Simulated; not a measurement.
**ZnHOF (Pnma): converging the G0W0 gap**

Wanted: a G0W0 gap for ZnHOF (Pnma) that is converged in bands and cutoff, or an estimate of the limit.

Calculated with an electronic-structure code; G0W0 on PBE, plane waves, PAW; PAW set soft_1.

## (1) The starting structure

The structure is orthorhombic, space group Pnma (No. 62). Conventional cell: a = 10.228 Å, b = 3.112 Å, c = 4.716 Å, α = 90.00°, β = 90.00°, γ = 90.00°. Zn has 3 O at 2.03 to 2.09 Å and 3 F at 2.10 to 2.14 Å nearest. H has 1 O at 0.98 Å nearest. Nearest to O lie 1 H at 0.98 Å and 3 Zn at 2.03 to 2.09 Å. Nearest to F lie 1 H at 1.77 Å and 3 Zn at 2.10 to 2.14 Å. Farther neighbours and most contacts between anions are not listed.

Geometry: measured cell, ions relaxed with PBE. The runs that relaxed it are not among those shown.

## (2) 113 empty bands, screening to 48 eV

Now the one-shot GW correction: screening in the RPA, then the self-energy of the levels asked for. This step takes PAW set soft_1 files.

The input, input.yaml:

```yaml
crystal:
  lattice:
    - [10.228, 0.0, 0.0]
    - [0.0, 3.1125, 0.0]
    - [0.0, 0.0, 4.7165]
  atoms:
    - { symbol: Zn, position: [0.1282184739, 0.75, 0.524912331] }
    - { symbol: Zn, position: [0.3717815261, 0.25, 0.024912331] }
    - { symbol: Zn, position: [0.6282184739, 0.75, 0.975087669] }
    - { symbol: Zn, position: [0.8717815261, 0.25, 0.475087669] }
    - { symbol: H, position: [0.9141167078, 0.75, 0.9037693427] }
    - { symbol: H, position: [0.5858832922, 0.25, 0.4037693427] }
    - { symbol: H, position: [0.4141167078, 0.75, 0.5962306573] }
    - { symbol: H, position: [0.0858832922, 0.25, 0.0962306573] }
    - { symbol: O, position: [0.4418459365, 0.75, 0.795157278] }
    - { symbol: O, position: [0.0581540635, 0.25, 0.295157278] }
    - { symbol: O, position: [0.9418459365, 0.75, 0.704842722] }
    - { symbol: O, position: [0.5581540635, 0.25, 0.204842722] }
    - { symbol: F, position: [0.1935687898, 0.25, 0.8019459431] }
    - { symbol: F, position: [0.3064312102, 0.75, 0.3019459431] }
    - { symbol: F, position: [0.6935687898, 0.25, 0.6980540569] }
    - { symbol: F, position: [0.8064312102, 0.75, 0.1980540569] }
kpoints:
  mp_grid: { grid: [2, 4, 4] }
hamiltonian:
  xc: pbe
  pseudopotentials: { kind: paw, paw: { folder: soft_1 } }
scf:
  occupations: { method: fixed }
gw:
  n_empty_bands: 113
  ecut_chi: 48
  qp_bands: [v4, c4]
  qp_kpoints: band_edges
  screening: { model: contour_deformation }
```

Command:

```bash
dft run input.yaml --threads 2 --pin off --max-ram 92160MiB --backend cuda --events-out ev --progress --plain --runs-dir out --devices 1 --max-vram 13GiB
```

Numbers of over 12 decimals in the logs are rounded to 6 here.

Output:

```text
GPUs: using 1 of 1 available (devices: 1).
Engine: dft, x86_64-unknown-linux-gnu
Pseudopotentials: kind: paw
Pseudopotential: Zn, paw, valence charge 12, recommended cutoff 420 eV (normal), soft_1/Zn.paw
Pseudopotential: H, paw, valence charge 1, recommended cutoff 420 eV (normal), soft_1/H.paw
Pseudopotential: O, paw, valence charge 6, recommended cutoff 420 eV (normal), soft_1/O.paw
Pseudopotential: F, paw, valence charge 7, recommended cutoff 420 eV (normal), soft_1/F.paw
Functional definition: PBE
  parameter kappa = 0.804
  parameter beta = 0.066725
  exchange = pbe_x(kappa = kappa, mu = beta*pi^2/3)
  correlation = pbe_c(beta = beta)
device memory: the entry about to start is reckoned to put 2.2 GiB on a device that reports 47.5 GiB free (of which the cap on the GPU budget leaves the run 13.0 GiB)
GPU FFT provider: cuFFT
GPU libraries: cuBLAS 13.8.2, cuFFT 12.4.0, cuSOLVER 12.3.4
Crystal: 16 atoms, lattice volume = 150.148 Å³
Basis set: ecut = 420 eV, 2935 PW (Γ)
Bands: 68, of which v1, the nominal top of the filled ones, is band 52 counted from 1 (51 counted from 0)
Symmetry: 8 space group operations
Space group: Pnma (ITA 62), of the structure as read, at distance tolerance 5.3e-5 Å
k-points: 18 of 32
Non-local potential: Zn, projectors of the file, l = 0: 2, l = 1: 2, l = 2: 3, l = 3: 1
Non-local potential: H, projectors of the file, l = 0: 2, l = 1: 1
Non-local potential: O, projectors of the file, l = 0: 2, l = 1: 2, l = 2: 1
Non-local potential: F, projectors of the file, l = 0: 2, l = 1: 2, l = 2: 1
PAW form: soft (Blöchl's): semilocal exchange-correlation on the pseudo side does not see the compensation charge
PAW one-centre angular grid: Zn, 590 points (default); XC on 64 Gauss nodes
PAW one-centre angular grid: H, 110 points (default); XC on 64 Gauss nodes
PAW one-centre angular grid: O, 110 points (default); XC on 64 Gauss nodes
PAW one-centre angular grid: F, 110 points (default); XC on 64 Gauss nodes
Initial density: superposition of atomic densities (chi_scale 0.1, normalization cell, long waves kept (reshape's long-wave potential 0.28 eV rms))
Initial wavefunctions: pseudopotential atomic-orbital guess
GPU buffer pool allocated for 55296 grid points (all kernels)
GPU transforms: local potential and band sums: pruned to the plane-wave sphere, on 72×24×32
Functional: x = pbe(κ = 0.804, μ = 0.219515), c = pbe(β = 0.066725)
SCF iter   1: F=—  HF=-18867.538464 eV  |F-HF|=—  |Δ(HF+E_count)|=         —  Δρ=2.35e-1  dr2=6.95e1  ethr=3.10e-3  ⟨swp⟩=4.4  Hψ=4777  notcnv=0  defer=241
preconditioner: auto → Resta (q_TF=auto, 2.566 Å⁻¹)  ε∞=4.0  [insulator: Δε(μ)=1.175 eV  Ē_g=17.696 eV  n_scr=44 (ndim 8)  ℏωp=30.9 eV  f_vac=0.015  ε∞_Penn≈4.0]
SCF iter   2: F=—  HF=-18850.052580 eV  |F-HF|=—  |Δ(HF+E_count)|=    1.75e1  Δρ=8.58e-2  dr2=6.50e0  ethr=3.10e-3  ⟨swp⟩=3.9  Hψ=3148  notcnv=0  defer=241
SCF iter   3: F=—  HF=-18847.916120 eV  |F-HF|=—  |Δ(HF+E_count)|=    2.14e0  Δρ=3.23e-2  dr2=1.95e0  ethr=3.10e-3  ⟨swp⟩=2.0  Hψ=2430  notcnv=0  defer=218
SCF iter   4: F=—  HF=-18847.349887 eV  |F-HF|=—  |Δ(HF+E_count)|=   5.66e-1  Δρ=9.18e-3  dr2=2.06e-1  ethr=1.87e-3  ⟨swp⟩=2.1  Hψ=2153  notcnv=0  defer=231
SCF iter   5: F=—  HF=-18847.374671 eV  |F-HF|=—  |Δ(HF+E_count)|=   2.48e-2  Δρ=8.41e-3  dr2=6.23e-2  ethr=1.98e-4  ⟨swp⟩=2.9  Hψ=2132  notcnv=0  defer=246
SCF iter   6: F=—  HF=-18847.362501 eV  |F-HF|=—  |Δ(HF+E_count)|=   1.22e-2  Δρ=1.32e-3  dr2=2.39e-3  ethr=5.99e-5  ⟨swp⟩=2.0  Hψ=2086  notcnv=0  defer=246
SCF iter   7: F=—  HF=-18847.363039 eV  |F-HF|=—  |Δ(HF+E_count)|=   5.38e-4  Δρ=8.90e-4  dr2=7.15e-4  ethr=2.30e-6  ⟨swp⟩=2.1  Hψ=1950  notcnv=0  defer=246
SCF iter   8: F=—  HF=-18847.363695 eV  |F-HF|=—  |Δ(HF+E_count)|=   6.56e-4  Δρ=6.57e-4  dr2=3.41e-4  ethr=6.88e-7  ⟨swp⟩=2.5  Hψ=2070  notcnv=0  defer=246
SCF iter   9: F=—  HF=-18847.363638 eV  |F-HF|=—  |Δ(HF+E_count)|=   5.63e-5  Δρ=1.48e-4  dr2=1.83e-5  ethr=3.28e-7  ⟨swp⟩=2.0  Hψ=1781  notcnv=0  defer=217
SCF iter  10: F=—  HF=-18847.363648 eV  |F-HF|=—  |Δ(HF+E_count)|=   9.38e-6  Δρ=1.60e-5  dr2=2.78e-7  ethr=1.76e-8  ⟨swp⟩=2.0  Hψ=1824  notcnv=0  defer=176
SCF iter  11: F=-18847.363648 eV  HF=-18847.363648 eV  |F-HF|=2.36e-8  |Δ(HF+E_count)|=   5.23e-7  Δρ=3.07e-6  dr2=1.44e-8  ethr=9.62e-11  ⟨swp⟩=11.4  Hψ=5933  notcnv=0
SCF 1 converged in 11 iterations: F = -18847.363648 eV  dr2 = 1.44e-8
  greatest PAW one-centre occupation: 0.995 electrons in one spin orbital (limit 2), on the Zn atom at site 3 (counted from 0), in its partial waves of l = 2
device memory: the entry about to start is reckoned to put 2.7 GiB (of the 2.8 GiB reckoned in all, the device holds 0.1 GiB already) on a device that reports 47.4 GiB free (of which the cap on the GPU budget leaves the run 12.9 GiB)
NSCF: frozen V_eff on 18 k-points
the band table was solved once the SCF had ended and its energy, with any forces and stress, was formed, with the checks that follow a solve (4448 applications of the Hamiltonian). They found nothing against the state; the energy, forces and stress were not computed again (output.eigenvalues in the input reference)
device memory: the entry about to start is reckoned to put 2.8 GiB on a device that reports 47.5 GiB free (of which the cap on the GPU budget leaves the run 13.0 GiB)
NSCF: frozen V_eff on 18 k-points
G₀W₀ screening: q 1/18
[... further progress lines ...]
SCF converged after 11 iterations
Free energy (F): -18847.363648 eV
Harris-Foulkes:  -18847.363648 eV  (|F-HF|=2.36e-8)
Internal energy: -18847.363648 eV  (E = F + TS)
E sigma→0 (E₀):  -18847.363648 eV
Fermi energy:    4.682211 eV
--- Per-component energies (eV) ---
  E_band       = -160.113876
  E_kinetic    = 2105.998734
  E_local      = -12072.907542  (includes V_loc(G=0)·N_el)
  E_nonlocal   = 3877.954137
  E_hartree    = 4556.043391
  E_xc         = -937.590082
  E_vxc        = -1002.677525  (∫ρ·V_xc dr)
  E_paw        = -9085.311193  (= ΣΔE_a)
  E_vpaw       = -2180.566741  (= ΣTr[D̂ρ^β])
  E_aug_tail   = 0.001057  (compensation charges beyond the density's cutoff)
  E_ewald      = -7291.552151
  E_smearing   = -0.000000  (= −TS)
  E_closure    = -0.000000  (closes the sum)
  Σ components = -18847.363648   (vs F -18847.363648, Δ=0.00e0)
--- Band table (eV; the first three rows and the last of 18) ---
  k-point 0: bands = [... 48 lower, 4.1826, 4.3496, 4.6118, 4.6822, 7.4080, 9.7264, 10.1339, 12.1429, ... 12 higher]
  k-point 1: bands = [... 48 lower, 4.1701, 4.3149, 4.5435, 4.6021, 8.2396, 10.0481, 10.4848, 11.6073, ... 12 higher]
  k-point 2: bands = [... 48 lower, 4.2394, 4.2394, 4.4911, 4.4911, 9.8494, 9.8494, 10.9658, 10.9658, ... 12 higher]
  k-point 17: bands = [... 48 lower, 3.9721, 3.9721, 3.9721, 3.9721, 11.9615, 11.9615, 11.9615, 11.9615, ... 12 higher]
--- G₀W₀: contour deformation, 6 samples at zero and on the imaginary axis and 2 off it, 32 q-points, 113 empty bands' worth ---
  eigenvalues of the whole cell's RPA ε∞ on this k-mesh (on a slab, of 1 + 4πα/V) = 2.7111, 2.8822, 2.9338; static W/v taken at q = 0 is 0.349303
  bands read: the sum over 165 bands ends inside a degenerate multiplet in 14 slots, whose members it reads at an even weight; the widest, k=15: bands 165 to 168 (counted from 1) at 1/4 each
  gw.qp_kpoints: band_edges: 10 of 18 stored k-points solved, in 1 pass; an edge of the gap read off the rows below is read off those points alone
    valence top: of the k-points left out ik 7 came nearest to being solved in a further pass, in band 52 (counted from 1, as in the quasiparticle table): it holds the edge there only if its correction is more favourable than any solved in that band by at least 0.533 eV; those differ by 0.382 eV
    conduction bottom: of the k-points left out ik 3 came nearest to being solved in a further pass, in band 53 (counted from 1, as in the quasiparticle table): it holds the edge there only if its correction is more favourable than any solved in that band by at least 1.803 eV; those differ by 0.894 eV
    ik  band        ε_KS         Σx   Σc(E_QP)       V_xc       Z   E_QP_lin       E_QP  E_QP is
     0    49      4.1826   -36.2377     5.4597   -28.6952  0.7928     2.0324     2.0998  root
     0    50      4.3496   -35.4858     5.4233   -28.0960  0.7922     2.3240     2.3831  root
     0    51      4.6118   -33.3996     5.1861   -26.5349  0.7925     2.8933     2.9333  root
     0    52      4.6822   -33.4035     5.1745   -26.5771  0.7928     2.9921     3.0302  root
     0    53      7.4080    -9.5414    -3.3573   -14.0946  0.8530     8.6150     8.6040  root
     0    54      9.7264   -11.6910    -3.2319   -16.5569  0.8327    11.3885    11.3603  root
     0    55     10.1339   -11.6741    -3.4123   -16.6251  0.8358    11.6979    11.6725  root
     0    56     12.1429   -10.3577    -3.8712   -16.1192  0.8278    14.0833    14.0331  root
     1    49      4.1701   -35.0360     5.4134   -27.6371  0.7911     2.1218     2.1846  root
     1    50      4.3149   -35.2617     5.4066   -27.9013  0.7919     2.3026     2.3611  root
     1    51      4.5435   -33.2449     5.1849   -26.3676  0.7921     2.8099     2.8511  root
     1    52      4.6021   -33.3447     5.1836   -26.4812  0.7924     2.8820     2.9221  root
     1    53      8.2396   -10.5181    -3.2776   -15.1194  0.8471     9.5778     9.5633  root
     1    54     10.0481   -11.6045    -3.3383   -16.6072  0.8325    11.7426    11.7125  root
     1    55     10.4848   -11.6457    -3.5650   -16.8898  0.8337    12.1955    12.1639  root
     1    56     11.6073    -8.9739    -3.6950   -14.2133  0.8372    13.1798    13.1517  root
     2    49      4.2394   -35.0190     5.3919   -27.6705  0.7915     2.2233     2.2829  root
     2    50      4.2394   -35.0190     5.3919   -27.6705  0.7915     2.2233     2.2829  root
     2    51      4.4911   -33.1606     5.1887   -26.2637  0.7918     2.7405     2.7829  root
     2    52      4.4911   -33.1606     5.1887   -26.2637  0.7918     2.7405     2.7829  root
     2    53      9.8494   -10.9833    -3.4891   -16.0637  0.8387    11.4664    11.4406  root
     2    54      9.8494   -10.9833    -3.4891   -16.0637  0.8387    11.4664    11.4406  root
     2    55     10.9658   -11.5120    -3.6270   -16.9774  0.8296    12.8467    12.8042  root
     2    56     10.9658   -11.5120    -3.6270   -16.9774  0.8296    12.8467    12.8042  root
[...]
17    49      3.9721   -35.2712     5.4397   -27.7977  0.7909     1.8729     1.9382  root
    17    50      3.9721   -35.2712     5.4397   -27.7977  0.7909     1.8729     1.9382  root
    17    51      3.9721   -35.2712     5.4397   -27.7977  0.7909     1.8729     1.9382  root
    17    52      3.9721   -35.2712     5.4397   -27.7977  0.7909     1.8729     1.9382  root
    17    53     11.9615   -11.3272    -3.8925   -17.3098  0.8273    14.1114    14.0516  root
    17    54     11.9615   -11.3272    -3.8925   -17.3098  0.8273    14.1114    14.0516  root
    17    55     11.9615   -11.3272    -3.8925   -17.3098  0.8273    14.1114    14.0516  root
    17    56     11.9615   -11.3272    -3.8925   -17.3098  0.8273    14.1114    14.0516  root
```

The job ended after 12 s (1 × NVIDIA H100 80GB HBM3 (shared by 6 runs) with 2 threads of AMD EPYC 7R13 (Zen 3), shared host; peak memory 1.3 GiB; 16 s of CPU time).

Reading the cycles: dr2 is the Hartree energy of the density residual (eV), the measure of convergence; HF is the Harris–Foulkes estimate of the energy, which meets the free energy F at convergence.

Numbers from this step:

| Item | Value |
| --- | --- |
| bands summed | 165 |
| RPA ε∞ on this mesh (eigenvalues) | 2.711, 2.882, 2.934 |
| plane waves in the screening matrix | 113 |
| q-points in the mesh | 32 |
| G0W0 gap on the mesh | 5.574 eV |
| k of the valence top | 0, 0, 0 |
| k of the conduction bottom | 0, 0, 0 |
| starting gap on the mesh | 2.726 eV |
| Z at the valence top | 0.7928 |
| Z at the conduction bottom | 0.8530 |
| least direct G0W0 gap on the computed points | 5.574 eV |

The gap on the mesh goes from 2.73 eV to 5.57 eV, a correction of +2.85 eV. Between the two edge states, bare exchange in place of the xc potential would open the gap by 11.38 eV, and correlation takes back 8.53 eV.

## (3) 320 empty bands, screening to 96 eV

Another rung: the empty bands reach about as high as the screening cutoff, so the two stay in balance.

Changes to input.yaml since step 2:

```diff
@@ -30,4 +30,4 @@
 gw:
-  n_empty_bands: 113
-  ecut_chi: 48
+  n_empty_bands: 320
+  ecut_chi: 96
   qp_bands: [v4, c4]
```

Output:

```text
GPUs: using 1 of 1 available (devices: 1).
[...]
GPU FFT provider: cuFFT
GPU libraries: cuBLAS 13.8.2, cuFFT 12.4.0, cuSOLVER 12.3.4
Crystal: 16 atoms, lattice volume = 150.148 Å³
Basis set: ecut = 420 eV, 2935 PW (Γ)
Bands: 68, of which v1, the nominal top of the filled ones, is band 52 counted from 1 (51 counted from 0)
Symmetry: 8 space group operations
[...]
k-points: 18 of 32
[...]
GPU buffer pool allocated for 55296 grid points (all kernels)
[...]
SCF iter   1: F=—  HF=-18867.538464 eV  |F-HF|=—  |Δ(HF+E_count)|=         —  Δρ=2.35e-1  dr2=6.95e1  ethr=3.10e-3  ⟨swp⟩=4.4  Hψ=4777  notcnv=0  defer=241
[...]
SCF iter  11: F=-18847.363648 eV  HF=-18847.363648 eV  |F-HF|=2.36e-8  |Δ(HF+E_count)|=   5.23e-7  Δρ=3.07e-6  dr2=1.44e-8  ethr=9.62e-11  ⟨swp⟩=11.4  Hψ=5933  notcnv=0
SCF 1 converged in 11 iterations: F = -18847.363648 eV  dr2 = 1.44e-8
[...]
NSCF: frozen V_eff on 18 k-points
[...]
G₀W₀ screening: q 1/18
[... further progress lines ...]
SCF converged after 11 iterations
Free energy (F): -18847.363648 eV
[...]
Internal energy: -18847.363648 eV  (E = F + TS)
E sigma→0 (E₀):  -18847.363648 eV
Fermi energy:    4.682211 eV
[...]
--- Band table (eV; the first three rows and the last of 18) ---
  k-point 0: bands = [... 48 lower, 4.1826, 4.3496, 4.6118, 4.6822, 7.4080, 9.7264, 10.1339, 12.1429, ... 12 higher]
  k-point 1: bands = [... 48 lower, 4.1701, 4.3149, 4.5435, 4.6021, 8.2396, 10.0481, 10.4848, 11.6073, ... 12 higher]
  k-point 2: bands = [... 48 lower, 4.2394, 4.2394, 4.4911, 4.4911, 9.8494, 9.8494, 10.9658, 10.9658, ... 12 higher]
  k-point 17: bands = [... 48 lower, 3.9721, 3.9721, 3.9721, 3.9721, 11.9615, 11.9615, 11.9615, 11.9615, ... 12 higher]
[...]
0    49      4.1826   -36.2377     5.7950   -28.6952  0.7828     2.3924     2.4351  root
     0    50      4.3496   -35.4858     5.6980   -28.0960  0.7828     2.6179     2.6578  root
     0    51      4.6118   -33.3996     5.3503   -26.5349  0.7835     3.0671     3.0975  root
     0    52      4.6822   -33.4035     5.3375   -26.5771  0.7837     3.1644     3.1933  root
     0    53      7.4080    -9.5414    -3.5305   -14.0946  0.8498     8.4382     8.4308  root
     0    54      9.7264   -11.6910    -3.4738   -16.5569  0.8279    11.1369    11.1185  root
     0    55     10.1339   -11.6741    -3.5663   -16.6251  0.8305    11.5376    11.5186  root
     0    56     12.1429   -10.3577    -4.1610   -16.1192  0.8237    13.7756    13.7433  root
[...]
17    53     11.9615   -11.3272    -4.2117   -17.3098  0.8226    13.7709    13.7324  root
    17    54     11.9615   -11.3272    -4.2117   -17.3098  0.8226    13.7709    13.7324  root
    17    55     11.9615   -11.3272    -4.2117   -17.3098  0.8226    13.7709    13.7324  root
    17    56     11.9615   -11.3272    -4.2117   -17.3098  0.8226    13.7709    13.7324  root
```

The job ended after 19 s (1 × NVIDIA H100 80GB HBM3 (shared by 6 runs) with 2 threads; peak memory 1.8 GiB; 29 s of CPU time).

This step gave:

```
bands summed                                 : 372
RPA ε∞ on this mesh (eigenvalues)            : 2.724, 2.899, 2.952
plane waves in the screening matrix          : 335
q-points in the mesh                         : 32
G0W0 gap on the mesh                         : 5.238 eV
k of the valence top                         : 0, 0, 0
k of the conduction bottom                   : 0, 0, 0
starting gap on the mesh                     : 2.726 eV
Z at the valence top                         : 0.7837
Z at the conduction bottom                   : 0.8498
least direct G0W0 gap on the computed points : 5.238 eV
```

Against the run with 2×4×4 mesh, 113 empty bands, screening to 48 eV, PAW set soft_1 files, the gap moves by −0.34 eV.

## (4) 690 empty bands, screening to 160 eV

Changes to input.yaml since step 3:

```diff
@@ -30,4 +30,4 @@
 gw:
-  n_empty_bands: 320
-  ecut_chi: 96
+  n_empty_bands: 690
+  ecut_chi: 160.0
   qp_bands: [v4, c4]
```

Output:

```text
GPUs: using 1 of 1 available (devices: 1).
[...]
GPU FFT provider: cuFFT
GPU libraries: cuBLAS 13.8.2, cuFFT 12.4.0, cuSOLVER 12.3.4
Crystal: 16 atoms, lattice volume = 150.148 Å³
Basis set: ecut = 420 eV, 2935 PW (Γ)
Bands: 68, of which v1, the nominal top of the filled ones, is band 52 counted from 1 (51 counted from 0)
Symmetry: 8 space group operations
[...]
k-points: 18 of 32
[...]
0    56     12.1429   -10.3577    -4.3019   -16.1192  0.8225    13.6281    13.6023  root
[...]
17    53     11.9615   -11.3272    -4.3681   -17.3098  0.8214    13.6066    13.5760  root
    17    54     11.9615   -11.3272    -4.3681   -17.3098  0.8214    13.6066    13.5760  root
    17    55     11.9615   -11.3272    -4.3681   -17.3098  0.8214    13.6066    13.5760  root
    17    56     11.9615   -11.3272    -4.3681   -17.3098  0.8214    13.6066    13.5760  root
[key lines of the parts left out:]
SCF converged after 11 iterations
Free energy (F): -18847.363648 eV
Fermi energy:    4.682211 eV
```

It took 48 s on 1 × NVIDIA H100 80GB HBM3 (shared by 6 runs) with 2 threads; peak memory 3.2 GiB.

This step gave:

```yaml
bands_summed: 742
rpa_eps_infinity_on_this_mesh_eigenvalues: 2.708, 2.888, 2.944
plane_waves_in_the_screening_matrix: 699
g0w0_gap_on_the_mesh: 5.310 eV
k_of_the_valence_top: 0, 0, 0
k_of_the_conduction_bottom: 0, 0, 0
starting_gap_on_the_mesh: 2.726 eV
least_direct_g0w0_gap_on_the_computed_points: 5.310 eV
```

Against the run with 2×4×4 mesh, 320 empty bands, screening to 96 eV, PAW set soft_1 files, the gap moves by +0.07 eV.

[end of part 1 of 2]

[Paths, hosts, dates, memory and timing lines, banners, echoed tables and standing remarks are left out of the program output.]

[Logs are printed without paths, hosts, clocks, repeated set-up lines and the standing remarks that a program may print on its own settings, such as how far it seeks lower states.]

[Runs of the session that timed out or met a known fault of the program may be left out.]

[Cells called generated may have been cut or substituted from an entry of the Crystallography Open Database or the Materials Project.]

[Hosts, paths, dates, database ids (printed as entryN), source tags and the programs' standing remarks are cut or masked in the printed files.]
